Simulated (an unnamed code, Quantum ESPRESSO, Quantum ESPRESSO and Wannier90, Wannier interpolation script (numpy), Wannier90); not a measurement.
# SnSb: spin Hall conductivity from Wannier functions

Wanted: a Wannier model of SnSb with spin–orbit coupling and its spin Hall conductivity.

Calculated with Quantum ESPRESSO and Wannier90; PBE, plane waves, spinors with spin–orbit coupling; Wannier interpolation.

Most raw output is cut from this account.

**1. Set-up**

Symmetry: Fm-3m, No. 225, cubic system. Conventional cell: a = 6.130 Å, b = 6.130 Å, c = 6.130 Å, α = 90.00°, β = 90.00°, γ = 90.00°. Sn has 6 Sb at 3.06 Å nearest. Nearest to Sb lie 6 Sn at 3.06 Å. Farther neighbours are not listed.

The cell is taken from the Crystallography Open Database. 

**2. Self-consistent run**

Without spin–orbit coupling the spin Hall conductivity of a non-magnetic crystal vanishes, so the run uses two-component states. It also sets the energy scale for the windows of the Wannier step.

Input file scf.in:

```
&control
  calculation = 'scf', prefix = 'w', outdir = './tmp', pseudo_dir = './pseudo'
/
&system
  ibrav = 0, nat = 2, ntyp = 2
  ecutwfc = 68
  occupations = 'smearing', smearing = 'fd', degauss = 0.003675
  nbnd = 39
  noncolin = .true., lspinorb = .true.
/
&electrons
  conv_thr = 1e-09, mixing_beta = 0.4, mixing_mode = 'plain', electron_maxstep = 100
/
CELL_PARAMETERS angstrom
 0.00000000 3.06500000 3.06500000
 3.06500000 0.00000000 3.06500000
 3.06500000 3.06500000 0.00000000
ATOMIC_SPECIES
 Sn 1.0 Sn.upf
 Sb 1.0 Sb.upf
ATOMIC_POSITIONS crystal
 Sn 0.00000000 0.00000000 0.00000000
 Sb 0.50000000 0.50000000 0.50000000
K_POINTS automatic
 6 6 6 0 0 0
```

Started as:

```bash
OMP_NUM_THREADS=1 mpirun -n 2 pw.x -nk 2 -in scf.in > scf.out
```

Wall time 34 s (2 MPI ranks of Arm Neoverse V2, shared host); 68 s of CPU time.

Read from the output:

* Fermi energy: 10.31 eV

The run, held to time reversal, converged; its Fermi energy lies at 10.31 eV on this program's zero.

**3. States along a path**

A path that lies mostly off the mesh serves as the test of the interpolation.

Input file bands.in:

```
&control
  calculation = 'bands', prefix = 'w', outdir = './tmp', pseudo_dir = './pseudo', verbosity = 'low'
/
&system
  ibrav = 0, nat = 2, ntyp = 2
  ecutwfc = 68
  occupations = 'smearing', smearing = 'fd', degauss = 0.003675
  nbnd = 39
  noncolin = .true., lspinorb = .true.
/
&electrons
  conv_thr = 1e-09, mixing_beta = 0.4, mixing_mode = 'plain', electron_maxstep = 100, diago_full_acc = .true.
/
CELL_PARAMETERS angstrom
 0.00000000 3.06500000 3.06500000
 3.06500000 0.00000000 3.06500000
 3.06500000 3.06500000 0.00000000
ATOMIC_SPECIES
 Sn 1.0 Sn.upf
 Sb 1.0 Sb.upf
ATOMIC_POSITIONS crystal
 Sn 0.00000000 0.00000000 0.00000000
 Sb 0.50000000 0.50000000 0.50000000
K_POINTS crystal_b
6
 0.00000000 0.00000000 0.00000000 10
 0.50000000 0.00000000 0.50000000 10
 0.62500000 0.25000000 0.62500000 10
 0.37500000 0.37500000 0.75000000 10
 0.00000000 0.00000000 0.00000000 10
 0.50000000 0.50000000 0.50000000 10
```

Started as:

```bash
OMP_NUM_THREADS=1 mpirun -n 2 pw.x -nk 2 -in bands.in > bands.out
```

It took 91 s on 2 MPI ranks.

**4. Non-self-consistent run**

This interface needs every point of a uniform mesh, without symmetry, and many empty states for the outer window.

Input file nscf.in:

```
&control
  calculation = 'nscf', prefix = 'w', outdir = './tmp', pseudo_dir = './pseudo', verbosity = 'low'
/
&system
  ibrav = 0, nat = 2, ntyp = 2
  ecutwfc = 68
  occupations = 'smearing', smearing = 'fd', degauss = 0.003675
  nbnd = 46
  noncolin = .true., lspinorb = .true.
  nosym = .true., noinv = .true.
/
&electrons
  conv_thr = 1e-09, mixing_beta = 0.4, mixing_mode = 'plain', electron_maxstep = 100, diago_full_acc = .true.
/
CELL_PARAMETERS angstrom
 0.00000000 3.06500000 3.06500000
 3.06500000 0.00000000 3.06500000
 3.06500000 3.06500000 0.00000000
ATOMIC_SPECIES
 Sn 1.0 Sn.upf
 Sb 1.0 Sb.upf
ATOMIC_POSITIONS crystal
 Sn 0.00000000 0.00000000 0.00000000
 Sb 0.50000000 0.50000000 0.50000000
K_POINTS crystal
64
 0.0000000000 0.0000000000 0.0000000000 0.01562500
 0.0000000000 0.0000000000 0.2500000000 0.01562500
 0.0000000000 0.0000000000 0.5000000000 0.01562500
 ... (the rest of the uniform mesh)
```

Started as:

```bash
OMP_NUM_THREADS=1 mpirun -n 2 pw.x -nk 2 -in nscf.in > nscf.out
```

It took 2.7 min on 2 MPI ranks; 5.4 min of CPU time.

**5. The interface to Wannier90**

Overlaps between neighbouring points give spreads and the position operator; the spin matrices serve the spin current.

Input file pw2wan.in:

```
&inputpp
  outdir = './tmp', prefix = 'w', seedname = 'w'
  write_mmn = .true., write_amn = .true., write_spn = .true., spn_formatted = .true.
/
```

Started as:

```bash
OMP_NUM_THREADS=1 mpirun -n 2 pw2wannier90.x -in pw2wan.in > pw2wannier90.out
```

Run time: 26 s. Hardware: 2 MPI ranks; 51 s of CPU time.

**6. Wannier90**

The subspace is chosen for smoothness across the zone with the frozen states kept; with no localisation steps the functions are the projections of the trial orbitals on that subspace.

Input file w.win:

```
num_wann = 16
num_bands = 26
exclude_bands = 1-20
dis_win_max = 18.4
dis_froz_max = 12.0
dis_num_iter = 100
dis_conv_tol = 1e-7
dis_mix_ratio = 0.8
num_iter = 0
conv_tol = 1e-6
conv_window = 4
num_print_cycles = 50
guiding_centres = true
spinors = true
spn_formatted = true
write_u_matrices = true
begin projections
f=0.000000,0.000000,0.000000:s;p
f=0.500000,0.500000,0.500000:s;p
end projections
begin unit_cell_cart
ang
 0.00000000 3.06500000 3.06500000
 3.06500000 0.00000000 3.06500000
 3.06500000 3.06500000 0.00000000
end unit_cell_cart
begin atoms_frac
Sn 0.00000000 0.00000000 0.00000000
Sb 0.50000000 0.50000000 0.50000000
end atoms_frac
mp_grid = 4 4 4
begin kpoints
 0.0000000000 0.0000000000 0.0000000000
 0.0000000000 0.0000000000 0.2500000000
 0.0000000000 0.0000000000 0.5000000000
 ... (the rest of the uniform mesh)
end kpoints
```

Started as:

```bash
OMP_NUM_THREADS=1 mpirun -n 2 wannier90.x w > wannier90.out
```

This step gave:

```
gauge-invariant spread : 28.66 Å²
diagonal spread        : 0.003032 Å²
off-diagonal spread    : 14.00 Å²
total spread           : 42.67 Å²
```

**7. Check of the interpolation**

Before any sum the model is held against the path.

Input file w.win:

```
(the same file with)
geninterp = true
```

Started as:

```bash
OMP_NUM_THREADS=1 postw90.x w > geninterp.out
```

Run time: 0.56 s. Hardware: 1 MPI rank.

Wannier model against the run's bands. The electronic bands at the labelled points (eV, zero at the Fermi level; # counts the bands kept):

| point | #5 | #6 | #7 | #8 | #9 | #10 | #11 | #12 |
| --- | --- | --- | --- | --- | --- | --- | --- | --- |
| Γ | -0.40 | -0.40 | -0.40 | -0.40 | 4.18 | 4.18 | 5.01 | 5.01 |
| halfway | -1.68 | -1.68 | -0.96 | -0.96 | 4.12 | 4.12 | 5.28 | 5.28 |
| X | -2.96 | -2.96 | -2.55 | -2.55 | 2.70 | 2.70 | 6.60 | 6.60 |
| halfway | -2.63 | -2.61 | -2.16 | -2.13 | 4.20 | 4.35 | 5.99 | 6.02 |
| U | -2.04 | -1.99 | -1.36 | -1.32 | 4.55 | 4.60 | 5.34 | 5.38 |
| halfway | -3.60 | -3.47 | 0.84 | 0.84 | 1.73 | 1.73 | 7.10 | 7.23 |
| K | -2.04 | -2.00 | -1.36 | -1.31 | 4.55 | 4.60 | 5.33 | 5.39 |
| halfway | 0.23 | 0.26 | 1.34 | 1.45 | 1.51 | 1.59 | 2.15 | 2.16 |
| Γ | -0.40 | -0.40 | -0.40 | -0.40 | 4.18 | 4.18 | 5.01 | 5.01 |
| halfway | -0.28 | -0.28 | 0.89 | 0.89 | 2.34 | 2.34 | 2.83 | 2.83 |
| L | 0.17 | 0.17 | 0.81 | 0.81 | 1.23 | 1.23 | 1.47 | 1.47 |

The same for DFT:

| point | #5 | #6 | #7 | #8 | #9 | #10 | #11 | #12 |
| --- | --- | --- | --- | --- | --- | --- | --- | --- |
| Γ | -0.40 | -0.40 | -0.40 | -0.40 | 4.18 | 4.18 | 5.01 | 5.01 |
| X | -2.96 | -2.96 | -2.55 | -2.55 | 2.70 | 2.70 | 6.60 | 6.60 |
| U | -2.21 | -2.21 | -1.50 | -1.50 | 4.48 | 4.48 | 4.66 | 4.66 |
| K | -2.21 | -2.21 | -1.50 | -1.50 | 4.48 | 4.48 | 4.66 | 4.66 |
| Γ | -0.40 | -0.40 | -0.40 | -0.40 | 4.18 | 4.18 | 5.01 | 5.01 |
| L | 0.17 | 0.17 | 0.81 | 0.81 | 1.23 | 1.23 | 1.47 | 1.47 |

This step gave:

```yaml
miss_along_the_path_near_the_fermi_energy_r_m_s: 0.0608 eV
miss_along_the_path_near_the_fermi_energy_largest: 0.1809 eV
```

**8. Berry-phase sums**

The spin Berry curvature peaks sharply where spin–orbit coupling splits states near the Fermi energy, so the sum is repeated on finer meshes, and a temperature smooths the occupation step.

A script takes Wannier90's subspace and gauge as they are, with no iterations of its own, and reads the exact spin matrices. Pairs of states closer than 0.02 eV are damped in the spin and orbital sums (the key broadening serves the optics alone). Meshes are rounded to multiples of the Wannier mesh, and the results are averaged over the point group, which imposes its zeros and equalities. 

Input file berry.in:

```
seed = w
model = wannier90
reduce_mesh = true
fermi_energy = 10.31427
temperature = 300
threads = 2
electrons = 9
meshes = 28 28 28  60 60 60  88 88 88
outer_window = -1.46 18.4
frozen_window = -1.46 12.0
broadening = 0.05
```

Started as:

```bash
python berry.py berry.in
```

The job ended after 15 s (2 threads; peak memory 0.12 GiB).

The model misses the run's bands near the Fermi energy by more than 50 meV r.m.s. or 400 meV, so its sums are not taken as properties.

Numbers from this step:

| Item | Value |
| --- | --- |
| least singular value of the projections | 8.28e-12 |
| miss along the path near the Fermi energy, r.m.s. | 0.0608 eV |
| miss along the path near the Fermi energy, largest | 0.1809 eV |

**9. Spin Hall conductivity by postw90**

postw90 gives one component by its own formula, as a check of size and sign.

Input file w.win:

```
(the same file with)
berry = true
berry_task = shc
shc_method = qiao
berry_kmesh = 28 28 28
shc_alpha = 1
shc_beta = 2
shc_gamma = 3
kubo_adpt_smr = false
kubo_smr_fixed_en_width = 0.02
fermi_energy_min = 9.3143
fermi_energy_max = 11.3143
fermi_energy_step = 0.1
```

Started as:

```bash
OMP_NUM_THREADS=1 mpirun -n 2 postw90.x w > shc.out
```

T = 0 K, mesh [28, 28, 28]. Table of spin Hall conductivity, z:xy by shift of the Fermi energy, zero at the Fermi energy typed for the model:

| shift of the Fermi energy (eV) | spin Hall conductivity, z:xy ((hbar/e) S/cm) |
| --- | --- |
| -1.000 | 232 |
| -0.900 | 203 |
| -0.800 | 252 |
| -0.700 | 153 |
| -0.600 | 49.1 |
| -0.500 | 115 |
| -0.400 | -87.6 |
| -0.300 | -59.5 |
| -0.200 | -17.8 |
| -0.100 | 181 |
| 0.000 | -17.8 |
| 0.100 | 20.2 |
| 0.200 | 90.6 |
| 0.300 | 97 |
| 0.400 | 99 |
| 0.500 | 131 |
| 0.600 | 186 |
| 0.700 | 251 |
| 0.800 | 337 |
| 0.900 | 401 |
| 1.000 | 616 |

The scan is centred on the Fermi energy typed for the model. At zero temperature and on this coarse mesh it is a rough check.

**10. Summary of results**

```
Hall conductivities : none obtained
```

In words: No Hall value is taken from this chain: the model missed its limits, as told above.

[Logs and program files are shortened in this print: banners, set-up blocks, solver, clock and traceback lines can be left out without a mark of their own.]

[Logs are printed without paths, hosts, clocks, repeated set-up lines and the standing remarks that a program may print on its own settings, such as how far it seeks lower states.]

[Hosts, paths, dates, database ids (printed as entryN), source tags and the programs' standing remarks are cut or masked in the printed files.]

[Where a cell is said to come from a database of computed structures, the database is the Materials Project.]

[Lattice constants of own cells that a recipe calls measured were typed without a cited source.]

[This study's Quantum ESPRESSO runs used version 7.5.]
